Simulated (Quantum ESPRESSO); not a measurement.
# CdSe: which shell does photoemission see at 21.2 and 60 eV? (PBEsol)

The valence band of CdSe mixes several shells. Work out by hand which one leads the spectrum's area at each photon energy.

Filled states come from the projected DOS of Quantum ESPRESSO 7.5 (PBEsol, plane waves); cross sections σ and asymmetry parameters β are those of free atoms in a Dirac–Hartree–Slater calculation. A shell's area is states × σ × angular factor, which is 1 + β·P₂(cos θ) for linear light, with θ = 0° from the polarisation and P₂ = 1.000.

**At 21.2 eV** (states counted from 11.2 eV below the zero; other shells add 0.85 to the products' sum of 68.4):

| shell | filled states a cell | cross section (Mb an electron) | β | angular factor | product | share by hand (%) | share in the simulated spectrum (%) |
| --- | --- | --- | --- | --- | --- | --- | --- |
| Cd 4d | 19.66 | 0.964 | -0.11 | 0.89 | 16.9 | 25 | 25 |
| Se 4p | 8.77 | 2.04 | 1.83 | 2.83 | 50.7 | 74 | 74 |

**At 60 eV** (states counted from 13.0 eV below the zero; other shells add 1 to the products' sum of 83.1):

```
shell  filled states a cell  cross section (Mb an electron)     β  angular factor  product  share by hand (%)  share in the simulated spectrum (%)
Cd 4d                 19.91                            2.14  0.92            1.92     81.6                 98                                   98
Se 4p                  8.78                          0.0445  0.06            1.06    0.414                  0                                    1
```

Se 4p leads at 21.2 eV and Cd 4d at 60 eV. Between the two energies σ of Se 4p changes by a factor 0.022 and that of Cd 4d by 2.2, so their ratio moves 102-fold in favour of the second. The simulated spectrum uses the same rule on the energy-resolved DOS, so the two share columns agree within a few points.

The angular factor decides the lead at one of the energies. Only crystals where the two columns agree within 4 points and the lead is clear are worked in this form. Free-atom cross sections ignore the solid's final states, no escape depth or background enters, and the count of states a shell hangs on the projection.

Measured cost of this study's runs, whether or not they are used above (PBEsol, CdSe, 4 atoms, k-mesh 6×6×4, cutoff 544.2 eV), all on 4 MPI ranks of Arm Neoverse V1, shared host:

| program | run | wall time |
| --- | --- | --- |
| Quantum ESPRESSO's pw.x | SCF | 13 s |
| Quantum ESPRESSO's projwfc.x | projections | 1.6 s |

Each time is that of one step. Some steps read the files of earlier runs, which need not all be listed here.

[Logs are printed without paths, hosts, clocks, repeated set-up lines and the standing remarks that a program may print on its own settings, such as how far it seeks lower states.]
